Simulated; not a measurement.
**Charge state 0 of Sb_Mg in MgF2 (P4_2/mnm)**

How does the lattice of MgF2 (P4_2/mnm) respond to Sb_Mg at charge 0, and which states lie at the filling edge? The model is a cell of 72 host atoms with 1 Mg taken out and 1 Sb put in.

Main program and level: unnamed code; plane-wave PAW DFT, PBEsol; relaxation and single points of a defect supercell.

### Step 1. The structure

The cell holds 72 atoms: 23 Mg, 48 F and 1 Sb. Its edges and angles: a = 9.279 Å, b = 9.279 Å, c = 9.191 Å, α = 90.0°, β = 90.0°, γ = 90.0°. It derives from MgF2 (space group P4_2/mnm). Nearest the centre at fractional (0.500, 0.500, 0.667): Sb68 at 0.00 Å, F15 at 1.99 Å, F71 at 1.99 Å, F28 at 2.00 Å, F54 at 2.00 Å, F34 at 2.00 Å, F48 at 2.00 Å, Mg62 at 3.06 Å.

Coordinates:

```xyz
72
Lattice="9.2787 0.0000 0.0000 0.0000 9.2787 0.0000 0.0000 0.0000 9.1909" Properties=species:S:1:pos:R:3 pbc="T T T"
Mg    2.3197    2.3197    1.5318
Mg    0.0000    0.0000    0.0000
F     3.2315    3.2315    0.0000
F     3.7276    0.9118    1.5318
F     1.4079    1.4079    0.0000
F     0.9118    3.7276    1.5318
Mg    2.3197    2.3197    4.5955
Mg    0.0000    0.0000    3.0636
F     3.2315    3.2315    3.0636
F     3.7276    0.9118    4.5955
F     1.4079    1.4079    3.0636
F     0.9118    3.7276    4.5955
Mg    2.3197    2.3197    7.6591
Mg    0.0000    0.0000    6.1273
F     3.2315    3.2315    6.1273
F     3.7276    0.9118    7.6591
F     1.4079    1.4079    6.1273
F     0.9118    3.7276    7.6591
Mg    2.3197    6.9591    1.5318
Mg    0.0000    4.6394    0.0000
F     3.2315    7.8709    0.0000
F     3.7276    5.5512    1.5318
F     1.4079    6.0472    0.0000
F     0.9118    8.3669    1.5318
Mg    2.3197    6.9591    4.5955
Mg    0.0000    4.6394    3.0636
F     3.2315    7.8709    3.0636
F     3.7276    5.5512    4.5955
F     1.4079    6.0472    3.0636
F     0.9118    8.3669    4.5955
Mg    2.3197    6.9591    7.6591
Mg    0.0000    4.6394    6.1273
F     3.2315    7.8709    6.1273
F     3.7276    5.5512    7.6591
F     1.4079    6.0472    6.1273
F     0.9118    8.3669    7.6591
Mg    6.9591    2.3197    1.5318
Mg    4.6394    0.0000    0.0000
F     7.8709    3.2315    0.0000
F     8.3669    0.9118    1.5318
F     6.0472    1.4079    0.0000
F     5.5512    3.7276    1.5318
Mg    6.9591    2.3197    4.5955
Mg    4.6394    0.0000    3.0636
F     7.8709    3.2315    3.0636
F     8.3669    0.9118    4.5955
F     6.0472    1.4079    3.0636
F     5.5512    3.7276    4.5955
Mg    6.9591    2.3197    7.6591
Mg    4.6394    0.0000    6.1273
F     7.8709    3.2315    6.1273
F     8.3669    0.9118    7.6591
F     6.0472    1.4079    6.1273
F     5.5512    3.7276    7.6591
Mg    6.9591    6.9591    1.5318
Mg    4.6394    4.6394    0.0000
F     7.8709    7.8709    0.0000
F     8.3669    5.5512    1.5318
F     6.0472    6.0472    0.0000
F     5.5512    8.3669    1.5318
Mg    6.9591    6.9591    4.5955
Mg    4.6394    4.6394    3.0636
F     7.8709    7.8709    3.0636
F     8.3669    5.5512    4.5955
F     6.0472    6.0472    3.0636
F     5.5512    8.3669    4.5955
Mg    6.9591    6.9591    7.6591
Sb    4.6394    4.6394    6.1273
F     7.8709    7.8709    6.1273
F     8.3669    5.5512    7.6591
F     6.0472    6.0472    6.1273
F     5.5512    8.3669    7.6591
```

The host's dielectric constants go in as inputs: (2.03, 2.03, 2.06) for the electrons alone, (5.73, 5.73, 4.84) with the ions, from a response run on this crystal (DFPT, PBEsol) at that run's own cell.

The cell's shortest repeat is 9.2 Å.

Spin is on, and the cell's moment is fixed at 1 μB.

### Step 2. Geometry, PBEsol

Each atom starts 0.05 Å or so off its site in a random direction: a symmetric start keeps its symmetry, and would miss off-centre moves and Jahn–Teller distortions. Forces are taken at one point at (¼, ¼, ¼). The electron count is odd, so at least one spin is unpaired; this run locks the moment at 1 μB.

File q0_M1.relax/input.yaml:

```yaml
crystal:
  lattice:
    - [4.63936861, 0.0, 0.0]
    - [0.0, 4.63936861, 0.0]
    - [0.0, 0.0, 3.06364118]
  atoms:
    - { symbol: Mg, position: [0.5, 0.5, 0.5] }
    - { symbol: Mg, position: [0.0, 0.0, 0.0] }
    - { symbol: F, position: [0.69653738, 0.69653738, 0.0] }
    - { symbol: F, position: [0.80346262, 0.19653738, 0.5] }
    - { symbol: F, position: [0.30346262, 0.30346262, 0.0] }
    - { symbol: F, position: [0.19653738, 0.80346262, 0.5] }
  supercell: [2, 2, 3]
  defects: [{ substitution: { at: 67, symbol: Sb } }]
basis:
  ecutwfc: 420
  xc_grid: 2
hamiltonian:
  xc: pbesol
  pseudopotentials: { kind: paw, paw: { folder: soft_1 }, xc_functional: pbe }
kpoints:
  mp_grid: { grid: [1, 1, 1], shift: [0.25, 0.25, 0.25] }
magnetization:
  spin_polarized: true
  initial_magnetization: 1
  spin_locking: { lock_magnetization: hard }
scf:
  occupations: { method: fixed }
  max_iter: 100
output:
  forces: true
  charged_corrections: { epsilon: [2.03, 2.03, 2.06], static_epsilon: [5.73, 5.73, 4.84] }
relax:
  f_tol: 0.02
  max_steps: 80
  random_displacement: { amplitude: 0.05, seed: 6549 }
checkpoint:
  write: "../q0_M1.relax.run"
  compress: false
  write_wavefunctions: true
  write_every: 100000
```

Launch:

```sh
dft run input.yaml --threads 4 --pin off --max-ram 15073MiB --backend cpu --events-out ev --progress --plain --runs-dir out
```

Numbers of over 12 decimals in the logs are rounded to 6 here.

Output:

```text
[... repeated set-up lines and file paths are left out, and long positions are rounded to six places ...]
Engine: dft, aarch64-unknown-linux-gnu
Pseudopotentials: kind: paw
Pseudopotential: Mg, paw, valence charge 10, recommended cutoff 420 eV (normal), soft_1/Mg.paw
Pseudopotential: F, paw, valence charge 7, recommended cutoff 420 eV (normal), soft_1/F.paw
Pseudopotential: Sb, paw, valence charge 15, recommended cutoff 420 eV (normal), soft_1/Sb.paw
Functional definition: PBEsol
  exchange = pbesol_x
  correlation = pbesol_c
Crystal: 72 atoms, lattice volume = 791.292 Å³
Basis set: ecut = 420 eV, 15483 PW (Γ), exchange–correlation on 128×128×128 points (8 copies of the dense FFT grid, shifted against one another)
Bands: 363, of which v1, the nominal top of the filled ones, is band 291 counted from 1 (290 counted from 0)
Symmetry: 1 space group operations
k-points: 1
Non-local potential: Mg, projectors of the file, l = 0: 3, l = 1: 2, l = 2: 1
Non-local potential: F, projectors of the file, l = 0: 2, l = 1: 2, l = 2: 1
Non-local potential: Sb, projectors of the file, l = 0: 2, l = 1: 2, l = 2: 2, l = 3: 1
PAW form: soft (Blöchl's): semilocal exchange-correlation on the pseudo side does not see the compensation charge
PAW frozen core: Mg, regenerated for the run's functional, and the local potential with it (the file was generated under x = pbe(κ = 0.804, μ = 0.219515), c = pbe(β = 0.066725))
PAW frozen core: F, regenerated for the run's functional, and the local potential with it (the file was generated under x = pbe(κ = 0.804, μ = 0.219515), c = pbe(β = 0.066725))
PAW frozen core: Sb, regenerated for the run's functional, and the local potential with it (the file was generated under x = pbe(κ = 0.804, μ = 0.219515), c = pbe(β = 0.066725))
PAW one-centre angular grid: Mg, 110 points (default); XC on 64 Gauss nodes
PAW one-centre angular grid: F, 110 points (default); XC on 64 Gauss nodes
PAW one-centre angular grid: Sb, 590 points (default); XC on 64 Gauss nodes
Initial density: superposition of atomic densities (chi_scale 0.1, normalization cell, long waves kept (reshape's long-wave potential 0.15 eV rms))
Starting moments: Σ|m| = 1 μB on 72 of 72 sites
Initial wavefunctions: pseudopotential atomic-orbital guess
Functional: x = pbesol(κ = 0.804, μ = 0.123457), c = pbesol(β = 0.046)
SCF iter   1: F=—  HF=-88940.077277 eV  |F-HF|=—  |Δ(HF+E_count)|=         —  Δρ=5.85e-2 (↑5.72e-2 ↓5.85e-2)  dr2=7.28e1  dr2_m=1.27e-2  M=1.000 μB ∫|m|=1.002 μB  β_m=0.30  ethr=3.10e-3  ⟨swp⟩=5.0  Hψ=2448  notcnv=0  defer=138
preconditioner: auto → Resta (q_TF=auto, 2.591 Å⁻¹)  ε∞=3.7  [insulator: Δε(μ)=0.831 eV  Ē_g=13.800 eV  n_scr=250 (ndim 8)  ℏωp=22.5 eV  f_vac=0.003  ε∞_Penn≈3.7]
spin=Collinear: Resta preconditioning applied to the charge; magnetization (m = ρ↑ − ρ↓) channel mixes plain (no charge-response kernel on spin).
SCF iter   2: F=—  HF=-88923.314461 eV  |F-HF|=—  |Δ(HF+E_count)|=    1.68e1  Δρ=3.47e-2 (↑3.35e-2 ↓3.47e-2)  dr2=2.97e1  dr2_m=7.05e-3  M=1.000 μB ∫|m|=1.004 μB  β_m=0.50  ethr=3.10e-3  ⟨swp⟩=2.0  Hψ=1326  notcnv=0  defer=130
SCF iter   3: F=—  HF=-88914.864712 eV  |F-HF|=—  |Δ(HF+E_count)|=    8.45e0  Δρ=1.01e-2 (↑9.74e-3 ↓1.01e-2)  dr2=3.90e0  dr2_m=1.09e-3  M=1.000 μB ∫|m|=1.016 μB  β_m=0.65  ethr=3.10e-3  ⟨swp⟩=3.0  Hψ=1532  notcnv=0  defer=141
SCF iter   4: F=—  HF=-88913.801300 eV  |F-HF|=—  |Δ(HF+E_count)|=    1.06e0  Δρ=2.42e-3 (↑2.38e-3 ↓2.42e-3)  dr2=2.13e-1  dr2_m=3.32e-4  M=1.000 μB ∫|m|=1.021 μB  β_m=0.73  ethr=6.71e-4  ⟨swp⟩=3.0  Hψ=1192  notcnv=0  defer=141
SCF iter   5: F=—  HF=-88913.797827 eV  |F-HF|=—  |Δ(HF+E_count)|=   3.47e-3  Δρ=9.45e-4 (↑9.45e-4 ↓9.21e-4)  dr2=2.01e-2  dr2_m=3.00e-5  M=1.000 μB ∫|m|=1.022 μB  β_m=0.86  ethr=3.67e-5  ⟨swp⟩=2.0  Hψ=1074  notcnv=0  defer=141
SCF iter   6: F=—  HF=-88913.811244 eV  |F-HF|=—  |Δ(HF+E_count)|=   1.34e-2  Δρ=6.34e-4 (↑6.32e-4 ↓6.34e-4)  dr2=7.29e-3  dr2_m=2.43e-6  M=1.000 μB ∫|m|=1.022 μB  β_m=0.74  ethr=3.45e-6  ⟨swp⟩=2.5  Hψ=989  notcnv=0  defer=141
SCF iter   7: F=—  HF=-88913.812315 eV  |F-HF|=—  |Δ(HF+E_count)|=   1.07e-3  Δρ=1.08e-4 (↑1.08e-4 ↓9.95e-5)  dr2=2.17e-4  dr2_m=2.99e-6  M=1.000 μB ∫|m|=1.021 μB  β_m=0.87  ethr=1.26e-6  ⟨swp⟩=2.0  Hψ=1053  notcnv=0  defer=141
SCF iter   8: F=—  HF=-88913.812644 eV  |F-HF|=—  |Δ(HF+E_count)|=   3.29e-4  Δρ=4.64e-5 (↑4.62e-5 ↓4.64e-5)  dr2=4.28e-5  dr2_m=9.71e-8  M=1.000 μB ∫|m|=1.021 μB  β_m=0.78  ethr=3.73e-8  ⟨swp⟩=2.0  Hψ=989  notcnv=0  defer=141
SCF iter   9: F=-88913.812646 eV  HF=-88913.812647 eV  |F-HF|=7.48e-7  |Δ(HF+E_count)|=   3.14e-6  Δρ=1.65e-5 (↑1.65e-5 ↓1.52e-5)  dr2=5.29e-6  dr2_m=4.68e-8  M=1.000 μB ∫|m|=1.021 μB  ethr=1.72e-9  ⟨swp⟩=4.0  Hψ=2231  notcnv=0
SCF 1 converged in 9 iterations: F = -88913.812646 eV  dr2 = 5.29e-6
  greatest PAW one-centre occupation: 1.000 electrons in one spin orbital (limit 2), on the Mg atom at site 13 (counted from 0), in its partial waves of l = 0
relax step   1: F+E_penalty+E_count = -88913.81264621 eV  Δ(F+E_penalty+E_count) = +0.000e0 eV  max|allowed force component| = 3.859e0 eV/Å  Δτ_max = 0.0000 Å  (9 SCF iters, dr2 threshold 1.00e-5 eV, accepted)
[... the SCF cycles and remarks between the steps are left out from here to the last step ...]
relax step   2: F+E_penalty+E_count = -88917.07548810 eV  Δ(F+E_penalty+E_count) = -3.263e0 eV  max|allowed force component| = 2.641e0 eV/Å  Δτ_max = 0.1703 Å  (13 SCF iters, dr2 threshold 1.00e-4 eV, accepted)
relax step   3: F+E_penalty+E_count = -88918.69952924 eV  Δ(F+E_penalty+E_count) = -1.624e0 eV  max|allowed force component| = 6.344e-1 eV/Å  Δτ_max = 0.2000 Å  (6 SCF iters, dr2 threshold 1.00e-4 eV, accepted)
relax step   4: F+E_penalty+E_count = -88918.96869263 eV  Δ(F+E_penalty+E_count) = -2.692e-1 eV  max|allowed force component| = 2.072e-1 eV/Å  Δτ_max = 0.0867 Å  (6 SCF iters, dr2 threshold 2.52e-5 eV, accepted)
relax step   5: F+E_penalty+E_count = -88919.01288996 eV  Δ(F+E_penalty+E_count) = -4.420e-2 eV  max|allowed force component| = 1.555e-1 eV/Å  Δτ_max = 0.1254 Å  (7 SCF iters, dr2 threshold 2.68e-6 eV, accepted)
relax step   6: F+E_penalty+E_count = -88918.96168571 eV  Δ(F+E_penalty+E_count) = +5.120e-2 eV  max|allowed force component| = 5.678e-1 eV/Å  Δτ_max = 0.1397 Å  (8 SCF iters, dr2 threshold 2.58e-6 eV, rejected (line search))
relax step   7: F+E_penalty+E_count = -88919.02710026 eV  Δ(F+E_penalty+E_count) = -1.421e-2 eV  max|allowed force component| = 3.928e-2 eV/Å  Δτ_max = 0.0698 Å  (8 SCF iters, accepted)
relax step   8: F+E_penalty+E_count = -88919.01831745 eV  Δ(F+E_penalty+E_count) = +8.783e-3 eV  max|allowed force component| = 1.165e-1 eV/Å  Δτ_max = 0.1000 Å  (8 SCF iters, rejected (line search))
relax step   9: F+E_penalty+E_count = -88919.02849551 eV  Δ(F+E_penalty+E_count) = -1.395e-3 eV  max|allowed force component| = 2.000e-2 eV/Å  Δτ_max = 0.0186 Å  (8 SCF iters, accepted)
relax step  10: F+E_penalty+E_count = -88919.02892122 eV  Δ(F+E_penalty+E_count) = -4.257e-4 eV  max|allowed force component| = 4.785e-2 eV/Å  Δτ_max = 0.0130 Å  (7 SCF iters, accepted)
relax step  11: F+E_penalty+E_count = -88919.02980256 eV  Δ(F+E_penalty+E_count) = -8.813e-4 eV  max|allowed force component| = 3.234e-2 eV/Å  Δτ_max = 0.0323 Å  (7 SCF iters, dr2 threshold 5.94e-7 eV, accepted)
relax step  12: F+E_penalty+E_count = -88919.02966774 eV  Δ(F+E_penalty+E_count) = +1.348e-4 eV  max|allowed force component| = 8.897e-2 eV/Å  Δτ_max = 0.0637 Å  (8 SCF iters, dr2 threshold 4.78e-7 eV, rejected (line search))
relax step  13: F+E_penalty+E_count = -88919.02980256 eV  Δ(F+E_penalty+E_count) = -8.251e-9 eV  max|allowed force component| = 3.233e-2 eV/Å  Δτ_max = 0.0000 Å  (8 SCF iters, accepted)
relax step  14: F+E_penalty+E_count = -88919.02968932 eV  Δ(F+E_penalty+E_count) = +1.132e-4 eV  max|allowed force component| = 8.871e-2 eV/Å  Δτ_max = 0.0635 Å  (8 SCF iters, dr2 threshold 4.77e-7 eV, rejected (line search))
relax step  15: F+E_penalty+E_count = -88919.03265715 eV  Δ(F+E_penalty+E_count) = -2.855e-3 eV  max|allowed force component| = 3.077e-2 eV/Å  Δτ_max = 0.0317 Å  (8 SCF iters, accepted)
relax step  16: F+E_penalty+E_count = -88919.03282402 eV  Δ(F+E_penalty+E_count) = -1.669e-4 eV  max|allowed force component| = 6.866e-2 eV/Å  Δτ_max = 0.0563 Å  (7 SCF iters, dr2 threshold 8.58e-7 eV, accepted)
relax step  17: F+E_penalty+E_count = -88919.03417947 eV  Δ(F+E_penalty+E_count) = -1.355e-3 eV  max|allowed force component| = 1.651e-2 eV/Å  Δτ_max = 0.0304 Å  (6 SCF iters, dr2 threshold 4.27e-6 eV, accepted)
iter 1 solved again at ethr=5.23e-11 eV; its pass at ethr=3.10e-3 eV (dr2=3.04e-7 eV) is discarded
SCF iter   1: F=—  HF=-88919.034180 eV  |F-HF|=—  |Δ(HF+E_count)|=         —  Δρ=4.08e-6 (↑4.08e-6 ↓4.00e-6)  dr2=3.01e-7  dr2_m=2.28e-9  M=1.000 μB ∫|m|=1.036 μB  β_m=0.30  ethr=5.23e-11  ⟨swp⟩=1.0  Hψ=1770  notcnv=0  defer=135
iter 2 did not close the SCF: its close was put off for a magnetic moment that had not settled (scf_convergence_deferred on its scf_iter line)
SCF iter   2: F=-88919.034180 eV  HF=-88919.034180 eV  |F-HF|=8.13e-9  |Δ(HF+E_count)|=   5.72e-8  Δρ=1.61e-6 (↑1.61e-6 ↓1.51e-6)  dr2=5.26e-8  dr2_m=1.19e-9  M=1.000 μB ∫|m|=1.036 μB  β_m=0.39  ethr=1.72e-11  ⟨swp⟩=2.0  Hψ=2108  notcnv=0
SCF iter   3: F=-88919.034180 eV  HF=-88919.034180 eV  |F-HF|=7.22e-9  |Δ(HF+E_count)|=   4.29e-9  Δρ=6.30e-7 (↑6.30e-7 ↓5.34e-7)  dr2=9.90e-9  dr2_m=3.88e-10  M=1.000 μB ∫|m|=1.036 μB  ethr=9.06e-12  ⟨swp⟩=2.0  Hψ=1731  notcnv=0
SCF 18 converged in 3 iterations: F = -88919.034180 eV  dr2 = 9.90e-9
relax step  18: F+E_penalty+E_count = -88919.03417963 eV  Δ(F+E_penalty+E_count) = -1.657e-7 eV  max|allowed force component| = 1.650e-2 eV/Å  Δτ_max = 0.0000 Å  (3 SCF iters, accepted)
NSCF: frozen V_eff on 1 k-points
the band table was solved once a step of the walk had ended and its energy, with any forces and stress, was formed, with the checks that follow a solve (3013 applications of the Hamiltonian). They found nothing against the state; [...]
SCF converged after 3 iterations
Magnetization: 1.0000 μB (291.0000 up, 290.0000 down)
Absolute magnetization: 1.0370 μB (∫|ρ↑−ρ↓|, with the PAW one-centre terms)
Spin contamination: 0.0018 ħ² per cell (⟨S²⟩ above its minimum at these occupations)
Per-site moments (μB) at R_I (Å): [(1.7721143135720018e-5, 0.813970), (5.667092968379892e-6, 0.812186), (0.000301373, 0.813970), [... 69 left out ...]
Free energy (F): -88919.034180 eV
Harris-Foulkes:  -88919.034180 eV  (|F-HF|=7.22e-9)
Internal energy: -88919.034180 eV  (E = F + TS)
E sigma→0 (E₀):  -88919.034180 eV
Fermi energy:    7.876909 (↑ 7.876909, ↓ 4.028263) eV
--- Per-component energies (eV) ---
  E_band       = -9606.903614
  E_kinetic    = 11350.417044
  E_local      = -65981.127882  (includes V_loc(G=0)·N_el)
  E_nonlocal   = 9083.226866
  E_hartree    = 23189.849753
  E_xc         = -4384.111953
  E_vxc        = -5626.489590  (∫ρ·V_xc dr)
  E_paw        = -20645.257055  (= ΣΔE_a)
  E_vpaw       = -4812.659093  (= ΣTr[D̂ρ^β])
  E_aug_tail   = 0.029229  (compensation charges beyond the density's cutoff)
  E_ewald      = -41535.783117
  E_core_change = 3.722936  (= ΣΔE_core)
  E_smearing   = -0.000000  (= −TS)
  E_closure    = -0.000000  (closes the sum)
  Σ components = -88919.034180   (vs F -88919.034180, Δ=0.00e0)
--- Forces (eV/Å), atoms counted from 1 ---
  atom   1  Mg     0.00150885     0.00156462    -0.00031219
  atom   2  Mg    -0.00041731    -0.00066000    -0.00510028
  [... 12 atoms left out ...]
  atom  15  F     -0.00464855     0.00490047     0.00638942
  [... 12 atoms left out ...]
  atom  28  F     -0.00127527    -0.00727210    -0.01649759
  [... 5 atoms left out ...]
  atom  34  F     -0.00797177    -0.00598590     0.01102673
  atom  35  F      0.00061634    -0.00144017    -0.00159092
  [... 12 atoms left out ...]
  atom  48  F      0.00579279     0.00661473    -0.00826483
  [... 5 atoms left out ...]
  atom  54  F     -0.00032535     0.00518659     0.01277020
  [... 1 atom left out ...]
  atom  56  Mg     0.00148960     0.00197688    -0.00398197
  [... 5 atoms left out ...]
  atom  62  Mg    -0.00152511    -0.00139242     0.00397628
  [... 5 atoms left out ...]
  atom  68  Sb    -0.00012812    -0.00228114     0.00206815
  [... 2 atoms left out ...]
  atom  71  F      0.00468926    -0.00022142    -0.00818839
  [... 1 atom left out ...]
  max |Σ_I F_I| component: 2.16e-5 eV/Å
--- Band table (eV) ---
  k-point 0 ↑: bands = ["-68.0177", "-68.0168", "-67.9838", "-67.9827", [... 355 left out ...] "18.0958", "18.1194", "18.1760", "18.2556"]
  k-point 0 ↓: bands = ["-68.0177", "-68.0169", "-67.9837", "-67.9827", [... 355 left out ...] "18.1037", "18.1407", "18.1835", "18.2677"]
--- Relaxed structure (18 steps of the walk, 14 accepted, 0 SCFs on fresh bases) ---
  F+E_penalty+E_count = -88919.03417963 eV   max|allowed force component| = 1.650e-2 eV/Å
  atoms:
    - { symbol: Mg, position: [0.251114, 0.248880, 0.168357] }
    - { symbol: Mg, position: [9.783454779804392e-5, -0.001730, 0.001390] }
    [... 12 atoms left out ...]
    - { symbol: F, position: [0.321616, 0.345181, 0.670295] }
    [... 12 atoms left out ...]
    - { symbol: F, position: [0.392369, 0.597434, 0.470711] }
    [... 5 atoms left out ...]
    - { symbol: F, position: [0.371609, 0.592974, 0.878873] }
    - { symbol: F, position: [0.152270, 0.650977, 0.666138] }
    [... 12 atoms left out ...]
    - { symbol: F, position: [0.628531, 0.406191, 0.454044] }
    [... 5 atoms left out ...]
    - { symbol: F, position: [0.607729, 0.401724, 0.862458] }
    [... 1 atom left out ...]
    - { symbol: Mg, position: [0.497030, 0.500001, 0.011626] }
    [... 5 atoms left out ...]
    - { symbol: Mg, position: [0.502974, 0.499171, 0.321439] }
    [... 5 atoms left out ...]
    - { symbol: Sb, position: [0.500108, 0.499481, 0.666517] }
    [... 2 atoms left out ...]
    - { symbol: F, position: [0.678580, 0.653767, 0.662852] }
    [... 1 atom left out ...]
```

It took 9.4 min on 4 threads of Arm Neoverse V1, shared host; peak memory 3.2 GiB.

Relaxation path:

```tsv
step	energy less that of the first step (eV)	largest force component (eV/Å)
1	0.0000	3.8593
2	-3.2628	2.6412
3	-4.8869	0.6344
4	-5.1560	0.2072
5	-5.2002	0.1555
6	-5.1490	0.5678
7	-5.2145	0.0393
8	-5.2057	0.1165
9	-5.2158	0.0200
10	-5.2163	0.0478
11	-5.2172	0.0323
12	-5.2170	0.0890
13	-5.2172	0.0323
14	-5.2170	0.0887
15	-5.2200	0.0308
16	-5.2202	0.0687
17	-5.2215	0.0165
18	-5.2215	0.0165
```

Relaxation steps 6, 8, 12, 14 were tried and not accepted.

The atoms that moved most (Å, from the sites as typed, ahead of the random displacement, the mean shift of all atoms taken out):

```tsv
atom	dx	dy	dz	length
F48	0.281	0.045	-0.421	0.508
F34	-0.280	-0.045	0.420	0.506
F54	0.088	0.004	0.269	0.283
F28	-0.087	-0.004	-0.268	0.282
F71	0.249	0.023	-0.034	0.252
F15	-0.248	-0.025	0.034	0.251
F45	0.146	-0.110	-0.052	0.190
F23	-0.145	0.109	0.052	0.189
```

The largest force component ends at 0.0165 eV/Å, within the tolerance of 0.02 eV/Å. The energy fell by 5.22 eV, counted from the randomly displaced start.

Neighbours of Sb68 at the end:

```tsv
atom	distance (Å)
F71	2.189
F15	2.190
F54	2.250
F28	2.250
F48	2.446
F34	2.446
Mg62	3.172
Mg56	3.172
```

[end of part 1 of 2]

[Logs are printed without paths, hosts, clocks, repeated set-up lines and the standing remarks that a program may print on its own settings, such as how far it seeks lower states.]

[Hosts, paths, dates, database ids (printed as entryN), source tags and the programs' standing remarks are cut or masked in the printed files.]

[A defect's name tells the site on which it was built; relaxed atoms can leave that site.]

[For some hosts the program warned that the k-mesh of the response run may be too coarse for force constants and the static dielectric constant; such warnings are not shown here.]
